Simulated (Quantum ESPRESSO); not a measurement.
# SiC (Moissanite 3C) under biaxial strain, [111] free, part 2 of 3

How do the gap, the valleys and the masses of SiC (Moissanite 3C) change in a film strained to its substrate, grown along [111]? The cell was relaxed beforehand at this level; its volume lies 1.5 % over that of the starting entry.

Quantum ESPRESSO 7.5; DFT PBE, scalar-relativistic, plane waves, PseudoDojo norm-conserving pseudopotentials, table sr-pbe-0.4.1-standard.

So far, gap (eV): step 4 (band edges, strain +0 %) 1.38; step 6 (strain -0.005) 1.35; step 8 (strain 0.005) 1.35.

## Step 9: Cell, strain -1 %

File relax.in:

```
&CONTROL
  calculation   = 'relax'
  prefix        = 'x'
  outdir        = './tmp'
  pseudo_dir    = './pseudo'
  tprnfor       = .true.
  tstress       = .true.
  forc_conv_thr = 1.5d-04
  etot_conv_thr = 1.0d-06
  nstep         = 40
/
&SYSTEM
  ibrav       = 0
  nat         = 2
  ntyp        = 2
  ecutwfc     = 82.0
  occupations = 'smearing'
  smearing    = 'gaussian'
  degauss     = 0.001
/
&ELECTRONS
  conv_thr         = 1.0d-10
  mixing_beta      = 0.7
  electron_maxstep = 100
/
&IONS
/
ATOMIC_SPECIES
 Si     28.0850  Si.upf
 C      12.0110  C.upf
CELL_PARAMETERS angstrom
     0.017497614    2.185306399    2.185306399
     2.185306399    0.017497614    2.185306399
     2.185306399    2.185306399    0.017497614
ATOMIC_POSITIONS crystal
 Si     0.000000000   0.000000000   0.000000000
 C      0.750000000   0.750000000   0.750000000
K_POINTS automatic
 8 8 8 0 0 0
```

Run with:

```bash
$ OMP_NUM_THREADS=1 mpirun -n 4 pw.x -nk 4 -in relax.in > relax.out
```

The program printed:

```text
[banner, memory and clock lines left out]
Program PWSCF v.7.5

     Message from routine setup:
     using ibrav=0 with symmetry is DISCOURAGED, use correct ibrav instead

     G-vector sticks info

     bravais-lattice index     =            0
     lattice parameter (alat)  =       5.8403  a.u.
     unit-cell volume          =     139.1605 (a.u.)^3
     number of atoms/cell      =            2
     number of atomic types    =            2
[...]
bfgs converged in   4 scf cycles and   3 bfgs steps
     (criteria: energy <  1.0E-06 Ry, force <  1.5E-04 Ry/Bohr)

     End of BFGS Geometry Optimization

     Final energy             =     -20.5396555210 Ry

     File ./tmp/x.bfgs deleted, as requested
Begin final coordinates

ATOMIC_POSITIONS (crystal)
Si              -0.0003960666       -0.0003960666       -0.0003960666
C                0.7503960666        0.7503960666        0.7503960666
End final coordinates

     XML data file, charge density, pseudopotentials, collected wavefunctions
[key lines of the parts left out:]
!    total energy              =     -20.53965552 Ry
the Fermi energy is    10.6917 ev
convergence has been achieved in   2 iterations
```

The job ended after 7.5 s (4 MPI ranks of AMD EPYC 9B14 (Zen 4), shared host; peak memory 0.17 GiB).

No atom moved by 0.005 Å in the relaxation.

With a free strain of +0.20 %, built into this cell, the stress on the free axis is gone.

## Step 10: Band edges, strain -1 %

File bands.in:

```
&CONTROL
  verbosity = 'high'
  calculation   = 'bands'
  prefix        = 'x'
  outdir        = './tmp'
  pseudo_dir    = './pseudo'
/
&SYSTEM
  nbnd = 12
  ibrav       = 0
  nat         = 2
  ntyp        = 2
  ecutwfc     = 82.0
  occupations = 'smearing'
  smearing    = 'gaussian'
  degauss     = 0.001
/
&ELECTRONS
  diago_full_acc = .true.
  diago_thr_init = 1.0d-9
  conv_thr         = 1.0d-10
  mixing_beta      = 0.7
  electron_maxstep = 100
/
ATOMIC_SPECIES
 Si     28.0850  Si.upf
 C      12.0110  C.upf
CELL_PARAMETERS angstrom
     0.017497614    2.185306399    2.185306399
     2.185306399    0.017497614    2.185306399
     2.185306399    2.185306399    0.017497614
ATOMIC_POSITIONS crystal
 Si    -0.000396067  -0.000396067  -0.000396067
 C      0.750396067   0.750396067   0.750396067
K_POINTS crystal
 159
   0.000000000  0.500000000  0.500000000 1
   0.000111393  0.513912093  0.513912093 1
   0.013912093  0.500111393  0.513912093 1
   0.013912093  0.513912093  0.500111393 1
   0.009916102  0.509916102  0.519674670 1
  -0.009758568  0.509758568  0.500000000 1
   0.009916102  0.519674670  0.509916102 1
  -0.009758568  0.500000000  0.509758568 1
      [... 151 more points cut here ...]
```

Run with:

```bash
$ OMP_NUM_THREADS=1 mpirun -n 4 pw.x -nk 4 -in bands.in > bands.out
```

The program printed:

```text
[banner, memory and clock lines left out]
Program PWSCF v.7.5

     Atomic positions and unit cell read from directory:
     ./tmp/x.save/

     Message from routine setup:
     using ibrav=0 with symmetry is DISCOURAGED, use correct ibrav instead

     G-vector sticks info

     bravais-lattice index     =            0
     lattice parameter (alat)  =       5.8403  a.u.
     unit-cell volume          =     139.1605 (a.u.)^3
     number of atoms/cell      =            2
     number of atomic types    =            2
     number of electrons       =         8.00
[...]
24.3629  29.5860  31.7244  31.8277

          k = 0.7100 0.0168-0.0028 (  1736 PWs)   bands (ev):

    -0.8626   1.7304   6.2557   6.3974  10.9206  13.9126  23.5313  23.5654
    24.3609  29.5471  31.6716  31.8698

          k = 0.7100-0.0028 0.0168 (  1736 PWs)   bands (ev):

    -0.8626   1.7304   6.2557   6.3974  10.9206  13.9126  23.5313  23.5654
    24.3609  29.5471  31.6716  31.8698

     [... levels at further points cut ...]
          k = 0.0679 0.0225-0.0223 (  1773 PWs)   bands (ev):

    -5.8245   9.2132   9.3795   9.5103  15.9259  16.7624  17.0268  17.1363
    23.2580  24.0022  26.2070  26.9635

     XML data file, pseudopotentials, collected wavefunctions
```

It took 7.3 s on 4 MPI ranks; peak memory 0.17 GiB.

Principal masses from central differences at 0.008 and 0.03 1/Å; none where several bands meet, where no mass tensor could be fitted or where the gap at the point is too small for a parabola; 0.04 and 0.08 1/Å away from Γ, extrapolated to zero step, since the plane-wave count jumps with k; further search points (duplicates, points on the flank of a listed extremum, points without a mass tensor) are left out. Band extrema:

| band | point | k1 | k2 | k3 | valleys in the zone | degeneracy | E - E_VBM (eV) | direct gap there (eV) | m1 (m_e) | m2 (m_e) | m3 (m_e) | DOS mass of one valley (m_e) | conductivity mass (m_e) | non-parabolicity (1/eV) |
| --- | --- | --- | --- | --- | --- | --- | --- | --- | --- | --- | --- | --- | --- | --- |
| conduction | X | 0 | 0.5 | 0.5 | 3 | 1 | 1.314 | 4.481 | 0.217 | 0.238 | 0.671 | 0.326 | 0.291 | - |
| valence | Γ | 0 | 0 | 0 | 1 | 2 | 0 | 6.172 | - | - | - | - | - | - |

The gap is 1.314 eV, -61 meV against the first member of the series.

## Step 11: Cell, strain +1 %

Edit relax.in of step 9 so:

```diff
@@ -31,5 +31,5 @@
 CELL_PARAMETERS angstrom
-     0.017497614    2.185306399    2.185306399
-     2.185306399    0.017497614    2.185306399
-     2.185306399    2.185306399    0.017497614
+    -0.017307570    2.194295333    2.194295333
+     2.194295333   -0.017307570    2.194295333
+     2.194295333    2.194295333   -0.017307570
 ATOMIC_POSITIONS crystal
```

Run with:

```bash
$ OMP_NUM_THREADS=1 mpirun -n 4 pw.x -nk 4 -in relax.in > relax.out
```

The program printed:

```text
[banner, memory and clock lines left out]
Program PWSCF v.7.5

     Message from routine setup:
     using ibrav=0 with symmetry is DISCOURAGED, use correct ibrav instead

     G-vector sticks info

     bravais-lattice index     =            0
     lattice parameter (alat)  =       5.8643  a.u.
     unit-cell volume          =     144.2846 (a.u.)^3
     number of atoms/cell      =            2
     number of atomic types    =            2
[...]
bfgs converged in   4 scf cycles and   3 bfgs steps
     (criteria: energy <  1.0E-06 Ry, force <  1.5E-04 Ry/Bohr)

     End of BFGS Geometry Optimization

     Final energy             =     -20.5397098583 Ry

     File ./tmp/x.bfgs deleted, as requested
Begin final coordinates

ATOMIC_POSITIONS (crystal)
Si               0.0003517857        0.0003517857        0.0003517857
C                0.7496482143        0.7496482143        0.7496482143
End final coordinates

     XML data file, charge density, pseudopotentials, collected wavefunctions
[key lines of the parts left out:]
!    total energy              =     -20.53970986 Ry
the Fermi energy is    10.1423 ev
convergence has been achieved in   2 iterations
```

The job ended after 7.6 s (4 MPI ranks; peak memory 0.17 GiB; 30 s of CPU time).

With a free strain of -0.19 %, built into this cell, the stress on the free axis is gone.

## Step 12: Band edges, strain +1 %

File bands.in:

```
&CONTROL
  verbosity = 'high'
  calculation   = 'bands'
  prefix        = 'x'
  outdir        = './tmp'
  pseudo_dir    = './pseudo'
/
&SYSTEM
  nbnd = 12
  ibrav       = 0
  nat         = 2
  ntyp        = 2
  ecutwfc     = 82.0
  occupations = 'smearing'
  smearing    = 'gaussian'
  degauss     = 0.001
/
&ELECTRONS
  diago_full_acc = .true.
  diago_thr_init = 1.0d-9
  conv_thr         = 1.0d-10
  mixing_beta      = 0.7
  electron_maxstep = 100
/
ATOMIC_SPECIES
 Si     28.0850  Si.upf
 C      12.0110  C.upf
CELL_PARAMETERS angstrom
    -0.017307570    2.194295333    2.194295333
     2.194295333   -0.017307570    2.194295333
     2.194295333    2.194295333   -0.017307570
ATOMIC_POSITIONS crystal
 Si     0.000351786   0.000351786   0.000351786
 C      0.749648214   0.749648214   0.749648214
K_POINTS crystal
 106
   0.000000000  0.500000000  0.500000000 1
  -0.000110183  0.513969318  0.513969318 1
   0.013969318  0.499889817  0.513969318 1
   0.013969318  0.513969318  0.499889817 1
   0.009799888  0.509799888  0.519755599 1
  -0.009955711  0.509955711  0.500000000 1
   0.009799888  0.519755599  0.509799888 1
  -0.009955711  0.500000000  0.509955711 1
      [... 98 more points cut here ...]
```

Run with:

```bash
$ OMP_NUM_THREADS=1 mpirun -n 4 pw.x -nk 4 -in bands.in > bands.out
```

The program printed:

```text
[banner, memory and clock lines left out]
Program PWSCF v.7.5

     Atomic positions and unit cell read from directory:
     ./tmp/x.save/

     Message from routine setup:
     using ibrav=0 with symmetry is DISCOURAGED, use correct ibrav instead

     G-vector sticks info

     bravais-lattice index     =            0
     lattice parameter (alat)  =       5.8643  a.u.
     unit-cell volume          =     144.2846 (a.u.)^3
     number of atoms/cell      =            2
     number of atomic types    =            2
     number of electrons       =         8.00
[...]
23.4385  28.7663  30.7045  30.8376

          k = 0.7044 0.0225 0.0028 (  1777 PWs)   bands (ev):

    -1.1992   1.3939   5.8812   6.0149  10.5023  13.3368  22.6566  22.7087
    23.4370  28.7247  30.6313  30.8871

          k = 0.7044 0.0028 0.0225 (  1777 PWs)   bands (ev):

    -1.1992   1.3939   5.8812   6.0149  10.5023  13.3368  22.6566  22.7087
    23.4370  28.7247  30.6313  30.8871

     [... levels at further points cut ...]
          k = 0.0086-0.0086-0.0086 (  1825 PWs)   bands (ev):

    -6.0621   9.0382   9.0520   9.1548  14.9096  16.0987  16.1013  16.3749
    23.4022  23.4037  25.0574  26.0861

     XML data file, pseudopotentials, collected wavefunctions
```

It took 6.1 s on 4 MPI ranks; peak memory 0.17 GiB; 24 s of CPU time.

Principal masses from central differences at 0.008 and 0.03 1/Å; none where several bands meet, where no mass tensor could be fitted or where the gap at the point is too small for a parabola; 0.04 and 0.08 1/Å away from Γ, extrapolated to zero step, since the plane-wave count jumps with k. Band extrema:

| band | point | k1 | k2 | k3 | valleys in the zone | degeneracy | E - E_VBM (eV) | direct gap there (eV) | m1 (m_e) | m2 (m_e) | m3 (m_e) | DOS mass of one valley (m_e) | conductivity mass (m_e) | non-parabolicity (1/eV) |
| --- | --- | --- | --- | --- | --- | --- | --- | --- | --- | --- | --- | --- | --- | --- |
| conduction | X | 0 | 0.5 | 0.5 | 3 | 1 | 1.317 | 4.446 | 0.219 | 0.241 | 0.683 | 0.33 | 0.295 | - |
| valence | Γ | 0 | 0 | 0 | 1 | 1 | 0 | 5.741 | 0.207 | 1.56 | 1.56 | 0.797 | 0.491 | - |

The gap is 1.317 eV, -58 meV against the first member of the series.

## Step 13: Cell, strain -1.5 %

Edit relax.in of step 11 so:

```diff
@@ -31,5 +31,5 @@
 CELL_PARAMETERS angstrom
-    -0.017307570    2.194295333    2.194295333
-     2.194295333   -0.017307570    2.194295333
-     2.194295333    2.194295333   -0.017307570
+     0.026285232    2.183145489    2.183145489
+     2.183145489    0.026285232    2.183145489
+     2.183145489    2.183145489    0.026285232
 ATOMIC_POSITIONS crystal
```

Run with:

```bash
$ OMP_NUM_THREADS=1 mpirun -n 4 pw.x -nk 4 -in relax.in > relax.out
```

The program printed:

```text
[banner, memory and clock lines left out]
Program PWSCF v.7.5

     Message from routine setup:
     using ibrav=0 with symmetry is DISCOURAGED, use correct ibrav instead

     G-vector sticks info

     bravais-lattice index     =            0
     lattice parameter (alat)  =       5.8346  a.u.
     unit-cell volume          =     137.8986 (a.u.)^3
     number of atoms/cell      =            2
     number of atomic types    =            2
[...]
bfgs converged in   4 scf cycles and   3 bfgs steps
     (criteria: energy <  1.0E-06 Ry, force <  1.5E-04 Ry/Bohr)

     End of BFGS Geometry Optimization

     Final energy             =     -20.5389251554 Ry

     File ./tmp/x.bfgs deleted, as requested
Begin final coordinates

ATOMIC_POSITIONS (crystal)
Si              -0.0006102947       -0.0006102947       -0.0006102947
C                0.7506102947        0.7506102947        0.7506102947
End final coordinates

     XML data file, charge density, pseudopotentials, collected wavefunctions
[key lines of the parts left out:]
!    total energy              =     -20.53892516 Ry
the Fermi energy is    10.8292 ev
convergence has been achieved in   3 iterations
```

It took 7.4 s on 4 MPI ranks; peak memory 0.17 GiB; 29 s of CPU time.

With a free strain of +0.30 %, built into this cell, the stress on the free axis is gone.

## Step 14: Band edges, strain -1.5 %

File bands.in:

```
&CONTROL
  verbosity = 'high'
  calculation   = 'bands'
  prefix        = 'x'
  outdir        = './tmp'
  pseudo_dir    = './pseudo'
/
&SYSTEM
  nbnd = 12
  ibrav       = 0
  nat         = 2
  ntyp        = 2
  ecutwfc     = 82.0
  occupations = 'smearing'
  smearing    = 'gaussian'
  degauss     = 0.001
/
&ELECTRONS
  diago_full_acc = .true.
  diago_thr_init = 1.0d-9
  conv_thr         = 1.0d-10
  mixing_beta      = 0.7
  electron_maxstep = 100
/
ATOMIC_SPECIES
 Si     28.0850  Si.upf
 C      12.0110  C.upf
CELL_PARAMETERS angstrom
     0.026285232    2.183145489    2.183145489
     2.183145489    0.026285232    2.183145489
     2.183145489    2.183145489    0.026285232
ATOMIC_POSITIONS crystal
 Si    -0.000610295  -0.000610295  -0.000610295
 C      0.750610295   0.750610295   0.750610295
K_POINTS crystal
 159
   0.000000000  0.500000000  0.500000000 1
   0.000167337  0.513898336  0.513898336 1
   0.013898336  0.500167337  0.513898336 1
   0.013898336  0.513898336  0.500167337 1
   0.009945933  0.509945933  0.519655215 1
  -0.009709282  0.509709282  0.500000000 1
   0.009945933  0.519655215  0.509945933 1
  -0.009709282  0.500000000  0.509709282 1
      [... 151 more points cut here ...]
```

Run with:

```bash
$ OMP_NUM_THREADS=1 mpirun -n 4 pw.x -nk 4 -in bands.in > bands.out
```

The program printed:

```text
[banner, memory and clock lines left out]
Program PWSCF v.7.5

     Atomic positions and unit cell read from directory:
     ./tmp/x.save/

     Message from routine setup:
     using ibrav=0 with symmetry is DISCOURAGED, use correct ibrav instead

     G-vector sticks info

     bravais-lattice index     =            0
     lattice parameter (alat)  =       5.8346  a.u.
     unit-cell volume          =     137.8986 (a.u.)^3
     number of atoms/cell      =            2
     number of atomic types    =            2
     number of electrons       =         8.00
[...]
24.6296  29.8024  31.8948  32.0695

          k = 0.7115 0.0154-0.0043 (  1733 PWs)   bands (ev):

    -0.7760   1.8171   6.3173   6.5327  11.0233  14.0656  23.7324  23.7710
    24.6275  29.7639  31.8605  32.1053

          k = 0.7115-0.0043 0.0154 (  1733 PWs)   bands (ev):

    -0.7760   1.8171   6.3173   6.5327  11.0233  14.0656  23.7324  23.7710
    24.6275  29.7639  31.8605  32.1053

     [... levels at further points cut ...]
          k = 0.0677 0.0223-0.0220 (  1755 PWs)   bands (ev):

    -5.7819   9.3193   9.4900   9.6482  16.0618  16.9612  17.2268  17.3590
    23.4300  24.1731  26.4432  27.1773

     XML data file, pseudopotentials, collected wavefunctions
```

Wall time 7 s (4 MPI ranks); peak memory 0.17 GiB; 27 s of CPU time.

Principal masses from central differences at 0.008 and 0.03 1/Å; none where several bands meet, where no mass tensor could be fitted or where the gap at the point is too small for a parabola; 0.04 and 0.08 1/Å away from Γ, extrapolated to zero step, since the plane-wave count jumps with k; further search points (duplicates, points on the flank of a listed extremum, points without a mass tensor) are left out. Band extrema:

| band | point | k1 | k2 | k3 | valleys in the zone | degeneracy | E - E_VBM (eV) | direct gap there (eV) | m1 (m_e) | m2 (m_e) | m3 (m_e) | DOS mass of one valley (m_e) | conductivity mass (m_e) | non-parabolicity (1/eV) |
| --- | --- | --- | --- | --- | --- | --- | --- | --- | --- | --- | --- | --- | --- | --- |
| conduction | X | 0 | 0.5 | 0.5 | 3 | 1 | 1.278 | 4.448 | 0.211 | 0.243 | 0.668 | 0.325 | 0.29 | - |
| valence | Γ | 0 | 0 | 0 | 1 | 2 | 0 | 6.182 | - | - | - | - | - | - |

The gap is 1.278 eV, -97 meV against the first member of the series.

## Step 15: Cell, strain +1.5 %

Edit relax.in of step 13 so:

```diff
@@ -31,5 +31,5 @@
 CELL_PARAMETERS angstrom
-     0.026285232    2.183145489    2.183145489
-     2.183145489    0.026285232    2.183145489
-     2.183145489    2.183145489    0.026285232
+    -0.025945294    2.196606137    2.196606137
+     2.196606137   -0.025945294    2.196606137
+     2.196606137    2.196606137   -0.025945294
 ATOMIC_POSITIONS crystal
```

Run with:

```bash
$ OMP_NUM_THREADS=1 mpirun -n 4 pw.x -nk 4 -in relax.in > relax.out
```

The program printed:

```text
[banner, memory and clock lines left out]
Program PWSCF v.7.5

     Message from routine setup:
     using ibrav=0 with symmetry is DISCOURAGED, use correct ibrav instead

     G-vector sticks info

     bravais-lattice index     =            0
     lattice parameter (alat)  =       5.8706  a.u.
     unit-cell volume          =     145.5828 (a.u.)^3
     number of atoms/cell      =            2
     number of atomic types    =            2
[...]
bfgs converged in   4 scf cycles and   3 bfgs steps
     (criteria: energy <  1.0E-06 Ry, force <  1.5E-04 Ry/Bohr)

     End of BFGS Geometry Optimization

     Final energy             =     -20.5390551273 Ry

     File ./tmp/x.bfgs deleted, as requested
Begin final coordinates

ATOMIC_POSITIONS (crystal)
Si               0.0005127244        0.0005127244        0.0005127244
C                0.7494872756        0.7494872756        0.7494872756
End final coordinates

     XML data file, charge density, pseudopotentials, collected wavefunctions
[key lines of the parts left out:]
!    total energy              =     -20.53905513 Ry
the Fermi energy is    10.0053 ev
convergence has been achieved in   3 iterations
```

It took 7.8 s on 4 MPI ranks; peak memory 0.17 GiB; 31 s of CPU time.

With a free strain of -0.28 %, built into this cell, the stress on the free axis is gone.

(Part 2 of 3 ends here.)

[Launcher and loader lines and one remark on files are left out of these logs.]

[Logs are printed without paths, hosts, clocks, repeated set-up lines and the standing remarks that a program may print on its own settings, such as how far it seeks lower states.]

[Hosts, paths, dates, database ids (printed as entryN), source tags and the programs' standing remarks are cut or masked in the printed files.]
